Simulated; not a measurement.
# ZnSe (Stilleite, F-43m): energy less the reference against strain, fitted and tested on a withheld row

System: ZnSe (Stilleite, F-43m), 1 Zn and 1 Se in the cell. From the study “ZnSe (Stilleite, F-43m): modes against uniaxial strain along [110]”.

Method: DFT PBE, scalar-relativistic, plane waves, PAW; PAW set soft_1. Settings shared by all rows: cutoff 420 eV. Only the zone centre was solved, so an instability at another wavevector cannot show here.

Stress is positive in compression; energies are extrapolated to zero smearing, and E0 is that at rest; the edges not held and the atoms are relaxed in each cell.

The table, with one value held back:

```csv
strain (%),energy less the reference (meV/atom)
-4,9.318
-3,?
-2,2.259
-1,0.557
0,0.000
1,0.529
2,2.093
3,4.634
4,8.095
```

Q: Choose a law, fit it, and give the withheld energy less the reference (strain = -3 %).

**Law.** Counted from rest, the energy starts with the square of the strain, and a cubic term holds the first anharmonic part. In symbols, E = c2 x² + c3 x³, x in %, with energy less the reference in meV/atom.

**Fit.** Least squares on 7 rows gives c2 = 0.54408 and c3 = -0.0095813.

```csv
strain (%),computed,fit,computed − fit
-4,9.318,9.3185,-0.0005
-2,2.259,2.2530,0.0060
-1,0.557,0.5537,0.0033
1,0.529,0.5345,-0.0055
2,2.093,2.0997,-0.0067
3,4.634,4.6380,-0.0040
4,8.095,8.0921,0.0029
```

The cubic term is negative, so stretching costs less than compression of the same size.

**Prediction.** At strain = -3 % the law predicts 5.1554 meV/atom. The computed value is 5.160 meV/atom, 0.0046 above the prediction. The row lies between fitted rows, so this is an interpolation. The miss is about equal to the rms residual of the fit, 0.0046.

Wall times in the study that this comes from, which may hold more runs than are used here (PBE, ZnSe, 2 atoms, cutoff 420 eV), all on 4 threads of Arm Neoverse V2, shared host:

| run | k-mesh | runs | wall time |
| --- | --- | --- | --- |
| cell relaxation | 8×8×8 | 1 | 2.7 s |
| cell relaxation | 12×12×12 | 9 | 3.3 to 27 s each |
| DFPT phonons | 12×12×12 | 9 | 44 to 47 s each |

[Logs are printed without paths, hosts, clocks, repeated set-up lines and the standing remarks that a program may print on its own settings, such as how far it seeks lower states.]

[Hosts, paths, dates, database ids (printed as entryN), source tags and the programs' standing remarks are cut or masked in the printed files.]
